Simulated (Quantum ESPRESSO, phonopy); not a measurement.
# NaH: energy less the reference against volume, fitted and tested on a withheld row

System: NaH, 1 Na and 1 H in the cell, space group Fm-3m. From the study “NaH (Fm-3m): phonons against volume”.

Method: DFT PBEsol, scalar-relativistic, plane waves, GBRV ultrasoft pseudopotentials (Quantum ESPRESSO 7.5). Settings shared by all rows: cutoff 45 Ry.

Results; the value marked ? is withheld:

| volume (Å³/atom) | energy less the reference (meV/atom) |
| --- | --- |
| 13.36 | 1.107 |
| 13.566 | 0.308 |
| 13.773 | 0.000 |
| 13.98 | 0.169 |
| 14.186 | 0.762 |
| 14.462 | ? |

Q: Choose a law, fit it, and give the withheld energy less the reference (volume = 14.462 Å³/atom).

**Law.** Energy against volume follows the Birch–Murnaghan form, which is a polynomial in the Eulerian strain: second order (which fixes B′ at 4), a parabola in t = (V/13.98)^(−2/3) − 1. In symbols, E = c0 + c1 t + c2 t², with energy less the reference in meV/atom.

**Fit.** Least squares on 5 rows gives c0 = 0.16753, c1 = -39.2126 and c2 = 2274.39.

```
volume (Å³/atom)           t  computed     fit  computed − fit
           13.36    0.030704     1.107  1.1077         -0.0007
          13.566    0.020243     0.308  0.3057          0.0023
          13.773   0.0099947     0.000  0.0028         -0.0028
           13.98           0     0.169  0.1675          0.0015
          14.186  -0.0097045     0.762  0.7623         -0.0003
```

The slope vanishes at t = 0.00862, so the minimum lies at V = 13.98 × (1 + t)^(−3/2) = 13.8 Å³/atom. There B = V d²E/dV² = (4/9)(1 + t)² (d²E/dt²) / V = 23.9 GPa.

**Prediction.** At volume = 14.462 Å³/atom, t = -0.022344, so the law predicts 2.1793 meV/atom. The computed value is 2.179 meV/atom, within one unit of its last digit of the prediction. The row lies beyond the fitted rows, so this is an extrapolation. The miss is of the size of the rounding of the printed values.

Wall times in the study that this comes from, which may hold more runs than are used here (PBEsol, NaH, cutoff 45 Ry), on shared hosts:

| program | run | atoms | k-mesh | supercell | hardware | runs | wall time |
| --- | --- | --- | --- | --- | --- | --- | --- |
| Quantum ESPRESSO's pw.x | SCF | 2 | 6×6×6 | – | 8 MPI ranks of Intel Xeon at 2.70GHz | 1 | 2.6 s |
| Quantum ESPRESSO's pw.x | cell relaxation | 2 | 8×8×8 | – | 8 MPI ranks of Intel Xeon at 2.70GHz | 1 | 11 s |
| Quantum ESPRESSO's pw.x | SCF | 2 | 8×8×8 | – | 8 MPI ranks of Intel Xeon at 2.70GHz | 6 | 2.8 to 3.9 s each |
| Quantum ESPRESSO's ph.x | phonons by linear response | 2 | 8×8×8 | – | 8 MPI ranks of Intel Xeon at 2.70GHz | 6 | 22 to 27 s each |
| Quantum ESPRESSO's pw.x | SCF | 16 in the unit cell | 3×3×3 | 2×2×2 | 4 MPI ranks of Intel Xeon at 2.70GHz | 7 | 25 to 37 s each |

Each time is that of one step. Some steps read the files of earlier runs, which need not all be listed here.

[Logs are printed without paths, hosts, clocks, repeated set-up lines and the standing remarks that a program may print on its own settings, such as how far it seeks lower states.]

[Hosts, paths, dates, database ids (printed as entryN), source tags and the programs' standing remarks are cut or masked in the printed files.]

[A step with changed settings may run another functional than the one named; its input shows which.]
